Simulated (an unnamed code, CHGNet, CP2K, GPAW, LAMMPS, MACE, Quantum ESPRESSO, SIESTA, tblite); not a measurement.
**Running glassy 63SiO2-9CaO-11ZnO-11SrO-6Sc2O3 (mol %) (98 atoms) with GPAW**

Wanted: GPAW inputs and outputs for glassy 63SiO2-9CaO-11ZnO-11SrO-6Sc2O3 (mol %) (98 atoms), checked against a plane-wave reference.

Main program and level: GPAW 26.7.0; the method is named at each step.

## 1. Set-up

The cell holds 98 atoms: 22 Si, 3 Ca, 4 Zn, 4 Sr, 4 Sc and 61 O. Cell: a = 11.025 Å, b = 11.025 Å, c = 11.025 Å, α = 90.0°, β = 90.0°, γ = 90.0°. 98 atoms (22 Si, 3 Ca, 4 Zn, 4 Sr, 4 Sc, 61 O) placed at random at 2.93 g/cm³, melted at 4000 K for 10 ps at fixed volume with the Morse and Coulomb pair potential with partial charges (Pedone, Malavasi, Menziani, Cormack and Segre, J. Phys. Chem. B 110, 11780 (2006)). Quenched from 4000 K to 300 K at 25 K/ps and fixed volume, held 10 ps at zero pressure, then minimised at fixed cell.

The yardstick, on the same geometry:

- method: Kohn-Sham DFT, PBE, SSSP efficiency 1.3.0 pseudopotentials, plane waves (Quantum ESPRESSO 7.5); sssp-pbe-1.3.0-efficiency, cutoffs 60/480 Ry, Γ point
- r.m.s. force component: 0.9642 eV/Å
- longest force: 3.212 eV/Å
- pressure: 4.846 GPa
- gap (highest filled to lowest empty level): 2.779 eV
- time: 5.2 min on 4 MPI ranks of Arm Neoverse V2, shared host
- CPU time: 21 min

## 2. PBE, LCAO dzp, h 0.18 Å

Method: Kohn-Sham DFT, PBE, PAW, atomic orbitals (dzp).

run.py

```python
import numpy as np
from ase.io import read
from gpaw import GPAW, FermiDirac
from ase.parallel import parprint as print

atoms = read("structure.xyz")
atoms.calc = GPAW(
    mode="lcao",
    basis="dzp",
    h=0.18,
    xc="PBE",
    kpts={"size": (1, 1, 1), "gamma": True},
    occupations=FermiDirac(0.05),
    maxiter=200,
    symmetry={"point_group": False},
    txt="gpaw.txt",
)
energy = atoms.get_potential_energy(force_consistent=True)
forces = atoms.get_forces()
print(f"energy {energy:.6f} eV")
print("forces (eV/A)")
for i, (a, f) in enumerate(zip(atoms, forces)):
    print(f"{i:4d} {a.symbol:2s} {f[0]:10.5f} {f[1]:10.5f} {f[2]:10.5f}")
print(f"Fermi level {atoms.calc.get_fermi_level():.4f} eV")
for k in range(len(atoms.calc.get_ibz_k_points())):
    for s in range(atoms.calc.get_number_of_spins()):
        e = atoms.calc.get_eigenvalues(kpt=k, spin=s)
        n = np.searchsorted(e, atoms.calc.get_fermi_level())
        print(f"k {k} spin {s} levels about the Fermi level:", np.round(e[max(n - 6, 0):n], 4).tolist(), "|", np.round(e[n:n + 6], 4).tolist())
```

structure.xyz

```xyz
98
Lattice="11.02476 0.00000 0.00000 0.00000 11.02476 0.00000 0.00000 0.00000 11.02476" Properties=species:S:1:pos:R:3 pbc="T T T"
Si 8.02459 3.31448 8.82289
Si 6.65951 0.25181 0.48024
Si 4.34651 2.50130 5.18869
Si 2.41597 2.03627 1.50499
Si 2.94857 8.43769 9.25518
Si 0.02613 4.61937 2.96676
Si 1.37765 10.82499 6.10254
Si 3.57213 8.86468 6.11632
Si 6.13583 0.93622 8.56922
Si 1.13919 2.65134 5.08164
Si 10.48344 0.90260 1.79538
Si 5.60234 6.38554 1.43686
Si 1.09729 5.22485 6.95993
Si 7.27083 8.96732 2.38587
Si 10.22083 1.15969 9.73100
Si 8.50119 2.03142 3.93727
Si 3.56993 10.54507 0.47241
Si 6.32568 4.30131 3.68646
Si 0.26415 7.47357 10.67153
Si 3.92195 4.20980 7.80840
Si 10.39271 8.81639 2.47473
Si 5.36608 6.45864 9.38196
Ca 4.13373 10.59116 3.50521
Ca 8.34431 3.61017 1.19376
Ca 0.79830 4.09118 10.37683
Zn 2.38300 5.59959 1.42385
Zn 9.39883 5.84841 8.54209
Zn 0.56921 9.66761 8.36085
Zn 1.66430 7.06908 4.28565
Sr 8.18544 9.05618 8.80944
Sr 9.32110 0.57935 6.60085
Sr 4.98948 3.36542 0.01025
Sr 6.67461 7.28053 6.13704
Sc 8.83447 4.75652 5.64964
Sc 2.63007 1.39518 9.06864
Sc 6.58399 10.53295 5.43675
Sc 10.16351 8.02404 5.68040
O 5.00094 3.59595 4.18665
O 2.87074 9.89880 1.66694
O 6.79831 0.07850 9.87378
O 0.67405 1.08274 5.41481
O 9.98931 7.32926 9.75658
O 5.73486 5.96351 10.87372
O 10.15799 10.75300 9.01484
O 6.20716 5.09465 2.27518
O 6.46271 7.70234 1.71997
O 1.22551 5.67511 2.98584
O 9.15209 2.10077 8.97184
O 7.47435 10.16560 1.27435
O 1.32242 8.38521 9.62682
O 1.73188 0.23262 7.62704
O 2.95530 1.05154 0.11565
O 0.69941 3.29828 3.72306
O 4.52269 3.25649 6.67979
O 2.54606 3.54821 1.01935
O 9.18462 2.73425 5.19817
[... 38 atom lines left out ...]
O 10.86733 8.20738 1.03721
O 5.02718 5.16510 8.47925
O 4.08589 6.43118 1.71744
O 8.40991 9.20942 6.03584
```

The run is started by

```sh
$ OMP_NUM_THREADS=1 mpirun -np 2 gpaw python run.py > output.txt
```

The log of the run:

```text
energy -675.164859 eV
forces (eV/A)
   0 Si    0.05867   -1.99559    0.84199
   1 Si   -1.68721    0.23572   -0.87724
   2 Si   -0.34459    0.93940    1.20724
   3 Si    0.40697   -1.13674   -0.50922
   4 Si    0.42650    0.50448   -0.37996
   5 Si   -0.68564   -0.91815    0.87918
   6 Si    0.52434    0.73479    1.29157
   7 Si   -1.74595    0.67433    1.47659
   8 Si    0.52025    0.89422    2.37694
   9 Si    0.98535    1.01926    0.73881
  10 Si    0.75626   -0.36995   -1.25008
  11 Si   -0.14196    0.62999    0.01684
  12 Si    0.81864   -1.35189   -0.36026
  13 Si   -0.26437    0.50129   -0.95946
  14 Si    0.72054    0.64370    0.32602
  15 Si    0.13542    1.37419    0.95217
  16 Si    0.00819    0.62715   -0.05715
  17 Si    0.17070   -0.69928    0.87566
  18 Si    0.24031    0.59772    0.34294
  19 Si   -1.79202   -0.24371   -1.15727
  20 Si   -0.94954    0.35132   -1.46550
  21 Si   -1.84298    0.53039    0.33586
  22 Ca   -0.88468    0.50206   -1.47044
  23 Ca    0.80769   -0.18421   -0.04355
[...]
90 O     2.64433   -0.96558    2.72199
  91 O     0.46298    3.25625    0.78567
  92 O     0.75362   -0.06099    0.84261
  93 O    -0.88707    2.31965   -1.33294
  94 O    -0.04410    0.45919    0.29202
  95 O     1.58842   -0.62365   -0.11749
  96 O    -3.12949    0.13588    0.75120
  97 O    -0.27308   -0.08757    0.60567
Fermi level 4.6762 eV
k 0 spin 0 levels about the Fermi level: [2.7332, 2.8931, 2.9392, 3.0547, 3.0662, 3.4432] | [6.0897, 6.5124, 6.6494, 6.7553, 6.9639, 7.0805]
```

gpaw.txt:

```text
Input parameters:
  mode=LCAO(),
  basis={'default': 'dzp'},
  h=0.18,
  kpts=MonkhorstPack(size=(1, 1, 1), gamma=True),
  maxiter=200,
  occupations=Occupations(name='fermi-dirac', width=0.05, fixmagmom=False),
  symmetry=Symmetry(point_group=False),
  xc=XC(name='PBE')
Unit cell  # Å
| periodic |         x |         y |         z |   lengths |    angles |
|----------|-----------|-----------|-----------|-----------|-----------|
|      yes | 11.024760 |  0.000000 |  0.000000 | 11.024760 | 90.000000 |
|      yes |  0.000000 | 11.024760 |  0.000000 | 11.024760 | 90.000000 |
|      yes |  0.000000 |  0.000000 | 11.024760 | 11.024760 | 90.000000 |
Number of symmetries: 1
Symmetry operations  # r_c * U_cc + t_c -> r_c
|   | kind |            matrix            |
|---|------|------------------------------|
| 0 |  E   |  1, 0, 0,  0, 1, 0,  0, 0, 1 |
BZ-sampling:
  Number of BZ points: 1
  Number of IBZ points: 1
  Monkhorst-Pack size: [1, 1, 1]
  Monkhorst-Pack shift: [0, 0, 0]
[... lines left out ...]
        l=0, rc=2.2969 Bohr: 2s-dz split-valence wave
        l=1, rc=2.8906 Bohr: 2p-dz split-valence wave
        l=2, rc=5.3906 Bohr: d-type Gaussian polarization
      Number of RI-basis functions 0
Reference energy: -978112.090695  # eV
eigensolver:
density mixing:
  MSR1-Mixer
occupation numbers:
  Fermi-Dirac:
    width: 0.0500  # eV
FastPoissonSolver using
    Stencil: 6*3+1=19 point O(h^6) finite-difference Laplacian
xc functional:
  name: PBE with 2 nearest neighbor stencil
interpolation: tri-quintic # 5. degree polynomial
convergence criteria:
- Maximum [total energy] change in last 3 cyles: 0.0005 eV / valence electron
- Maximum integral of absolute [dens]ity change: 0.0001 electrons / valence electron
- Maximum integral of absolute [eigenst]ate change: 4e-08 eV^2 / valence electron
maximum number of iterations: 200
SCF iterations
|iter     |      energy | eigst |  dens |
|---------|-------------|-------|-------|
|iter:   1| -734.329237 |      c|       |
|iter:   2| -718.431234 |      c| -0.86 |
|iter:   3| -674.491821 |      c| -0.91 |
|iter:   4| -674.969688 |      c| -1.50 |
|iter:   5| -675.222596 |      c| -1.78 |
|iter:   6| -675.170896c|      c| -2.21 |
|iter:   7| -675.165402c|      c| -2.95 |
|iter:   8| -675.164907c|      c| -3.26 |
|iter:   9| -675.164866c|      c| -3.74 |
|iter:  10| -675.164859c|      c| -4.18c|
Converged in 10 steps
Energy contributions relative to reference atoms: (reference = -978112.090695)
Energy contributions:
  Kinetic:         907.118521
  Coulomb:        -794.419684
  Zero:             10.487305
  External:          0.000000
  Xc:             -798.351001
  Entropy:          -0.000000
  Spinorbit:         0.000000
  ----------------------------
  Free energy:    -675.164859
  Extrapolated:   -675.164859
dipole moment: (-61.634879, -1.571297, -33.363051)  # |e|*Ang
Fermi level: 4.676
Eigenvalues  # (at kpt = [0.000, 0.000, 0.000])
| band index |      eig [eV] | occ [0-2] |
|------------|---------------|-----------|
|          0 |       -45.942 |     2.000 |
|        ... |               |           |
|        300 |         2.554 |     2.000 |
|        301 |         2.671 |     2.000 |
[...]
|        315 |         7.199 |     0.000 |
|        ... |               |           |
|        373 |        10.706 |     0.000 |
Gap: 2.646 eV
Transition (v -> c):
  (s=0, k=0, n=307, [0.00, 0.00, 0.00]) -> (s=0, k=0, n=308, [0.00, 0.00, 0.00])
No difference between direct/indirect transitions
```

Banners, paths, timers and routine set-up lines are dropped from the logs unmarked, and long logs keep their key lines alone; longer cuts are marked.

Against the reference:

| Property | Result |
| --- | --- |
| r.m.s. force component | 1.258 eV/Å |
| r.m.s. difference of force components | 331.4 meV/Å |
| longest difference of force vectors | 1025 meV/Å |
| force difference over r.m.s. force | 34.37 % |
| slope of forces against the reference's | 1.292 |
| correlation of force components | 0.9903 |
| gap (highest filled to lowest empty level) | 2.647 eV |
| gap difference | -0.1322 eV |

This run lies far from the reference in forces at the same functional. Basis and potentials both differ; the latter hold 616 valence electrons against the reference's 648.

Length of the force difference by element (eV/Å):

```tsv
element	atoms	mean	most
Ca	3	0.080	0.096
O	61	0.67	1.0
Sc	4	0.13	0.26
Si	22	0.14	0.33
Sr	4	0.13	0.20
Zn	4	0.12	0.21
```

Levels nearest the highest filled one (eV from it): -0.71, -0.55, -0.50, -0.39, -0.38, 0.00, 2.65, 3.07, 3.21, 3.31, 3.52, 3.64.

Local excerpt of 10 atoms (numbers count through the whole input) about O63, which bears the longest force; x, y, z are measured from there.

```tsv
atom	x	y	z	distance (Å)	bonds	Fx	Fy	Fz (eV/Å)
O63	0.00	0.00	0.00	0.00	3	3.05	2.03	-1.96
Si22	-1.05	-0.91	0.67	1.54	4	-1.84	0.53	0.34
Sr30	1.77	1.69	0.10	2.45	5	-0.42	0.25	0.79
Sr33	0.26	-0.09	-2.57	2.59	5	-0.48	-0.36	-0.08
O79	-2.47	-0.12	0.83	2.61	2	-0.16	-1.60	1.10
O96	-1.39	-2.21	-0.23	2.61	2	1.59	-0.62	-0.12
O43	-0.68	-1.41	2.17	2.67	3	1.23	-1.82	0.41
Zn27	2.99	-1.52	-0.17	3.36	3	0.29	-0.72	0.14
O66	-1.32	1.89	-2.53	3.42	3	3.05	0.74	-0.16
O71	2.71	-0.82	-2.04	3.49	4	-0.77	0.76	-0.27
```

Atoms are counted from 1 here, from 0 in the log.

Forces lie 34 % from the reference's.

The difference per atom is largest on O (0.67 eV/Å on average, against 0.14 on Si).

## 3. PBE, LCAO szp(dzp), h 0.18 Å

Method: Kohn-Sham DFT, PBE, PAW, atomic orbitals (szp(dzp)).

Changes to run.py since step 2:

```diff
@@ -3,3 +3,2 @@
 from gpaw import GPAW, FermiDirac
-from ase.parallel import parprint as print
 
@@ -8,3 +7,3 @@
     mode="lcao",
-    basis="dzp",
+    basis="szp(dzp)",
     h=0.18,
```

structure.xyz is that of step 2.

The run is started by

```sh
$ OMP_NUM_THREADS=1 python run.py > output.txt
```

The log of the run:

```text
energy -649.364186 eV
forces (eV/A)
   0 Si    0.23846   -1.44553    0.78558
   1 Si   -1.65769    0.50675   -0.71068
   2 Si   -0.36236    0.45760    1.25157
   3 Si    0.90435   -1.00655   -0.04266
   4 Si    0.55671    0.55095   -0.46729
   5 Si   -0.85789   -0.74620    0.64847
[...]
95 O     1.64981   -0.62648   -0.09301
  96 O    -2.82837    0.16127    0.70094
  97 O    -0.27841   -0.08333    0.64077
Fermi level 4.9452 eV
k 0 spin 0 levels about the Fermi level: [2.9646, 3.1019, 3.1748, 3.3039, 3.3482, 3.7238] | [6.2049, 6.5456, 6.7662, 6.8301, 7.0065, 7.151]
```

gpaw.txt:

```text
Input parameters:
  mode=LCAO(),
  basis={'default': 'szp(dzp)'},
  h=0.18,
  kpts=MonkhorstPack(size=(1, 1, 1), gamma=True),
  maxiter=200,
  occupations=Occupations(name='fermi-dirac', width=0.05, fixmagmom=False),
[... lines left out ...]
  Fermi-Dirac:
[... lines left out ...]
convergence criteria:
- Maximum [total energy] change in last 3 cyles: 0.0005 eV / valence electron
[... lines left out ...]
Converged in 10 steps
[... lines left out ...]
  Free energy:    -649.364186
[... lines left out ...]
Fermi level: 4.945
[... lines left out ...]
|        ... |               |           |
|        373 |        11.010 |     0.000 |
Gap: 2.481 eV
Transition (v -> c):
  (s=0, k=0, n=307, [0.00, 0.00, 0.00]) -> (s=0, k=0, n=308, [0.00, 0.00, 0.00])
No difference between direct/indirect transitions
```

Against the reference:

| Quantity | Value |
| --- | --- |
| r.m.s. force component | 1.258 eV/Å |
| r.m.s. difference of force components | 355.4 meV/Å |
| longest difference of force vectors | 1018 meV/Å |
| force difference over r.m.s. force | 36.86 % |
| slope of forces against the reference's | 1.282 |
| correlation of force components | 0.9834 |
| gap (highest filled to lowest empty level) | 2.481 eV |
| gap difference | -0.2976 eV |

This is a coarse setting, run to see what it loses.

Against the first run (34 %), the force difference from the reference is 37 %, with 971 basis functions against 1482.

## 4. All runs compared

Differences are against the plane-wave reference, forces as r.m.s. over components; share is that over the reference's r.m.s. force, slope the least-squares factor from reference forces to these. Total energies of different programs have different zeros and aren't compared.

```tsv
run	Δ force, r.m.s. (meV/Å)	share (%)	slope	Δ gap (eV)	cores	CPU time	memory (GiB)
reference	-	-	-	-	4	21 min	4.5
GPAW PBE, LCAO dzp, h 0.18 Å	331	34.4	1.292	-0.132	2	-	-
GPAW PBE, LCAO szp(dzp), h 0.18 Å (coarse)	355	36.9	1.282	-0.298	1	-	-
```

Rows marked coarse were listed beforehand as settings not expected to be converged; some can still land near the reference.

CPU time is summed over cores on a shared host, where runs went side by side, so it is rough. Memory under MPI is the largest rank's times the ranks.

## 5. Results

| Quantity | Value |
| --- | --- |
| nearest in forces | GPAW PBE, LCAO dzp, h 0.18 Å, 34 % |

The PBE run in local orbitals, coarse settings apart, differs by 34 % (GPAW PBE, LCAO dzp, h 0.18 Å); basis, grid and potentials can all enter. Runs with settings chosen to be coarse differ by 37 % (GPAW PBE, LCAO szp(dzp), h 0.18 Å), their programs' other errors included. GPAW PBE, LCAO dzp, h 0.18 Å stiffens the forces by a factor of 1.29 while following their directions (correlation 0.990); the slopes of the 2 GPAW runs lie between 1.28 and 1.29; the difference isn't even, but is largest on one element. At the same functional, gaps differ from the reference's 2.78 eV by between -0.30 and -0.13 eV. The potentials hold different valence shells: 648 electrons in the reference, 616 in GPAW; this bears on differences. The quench rate of 25 K/ps is many orders above laboratory rates, so the cell is likely richer in defects and strain than a real sample. The network of bonds at the start is that of the classical potential that made the cell, and needn't be the one that DFT or experiment would give. The reference's pressure of 4.8 GPa belongs to a cell and atoms that aren't relaxed at this level. The electronic-structure runs sample only Γ, in a cell whose shortest periodic width is 11 Å.

[Also dropped from logs without a mark: logging warnings of Python, and SIESTA's first energy breakdown and zero terms.]

[Logs are printed without paths, hosts, clocks, repeated set-up lines and the standing remarks that a program may print on its own settings, such as how far it seeks lower states.]

[Hosts, paths, dates, database ids (printed as entryN), source tags and the programs' standing remarks are cut or masked in the printed files.]
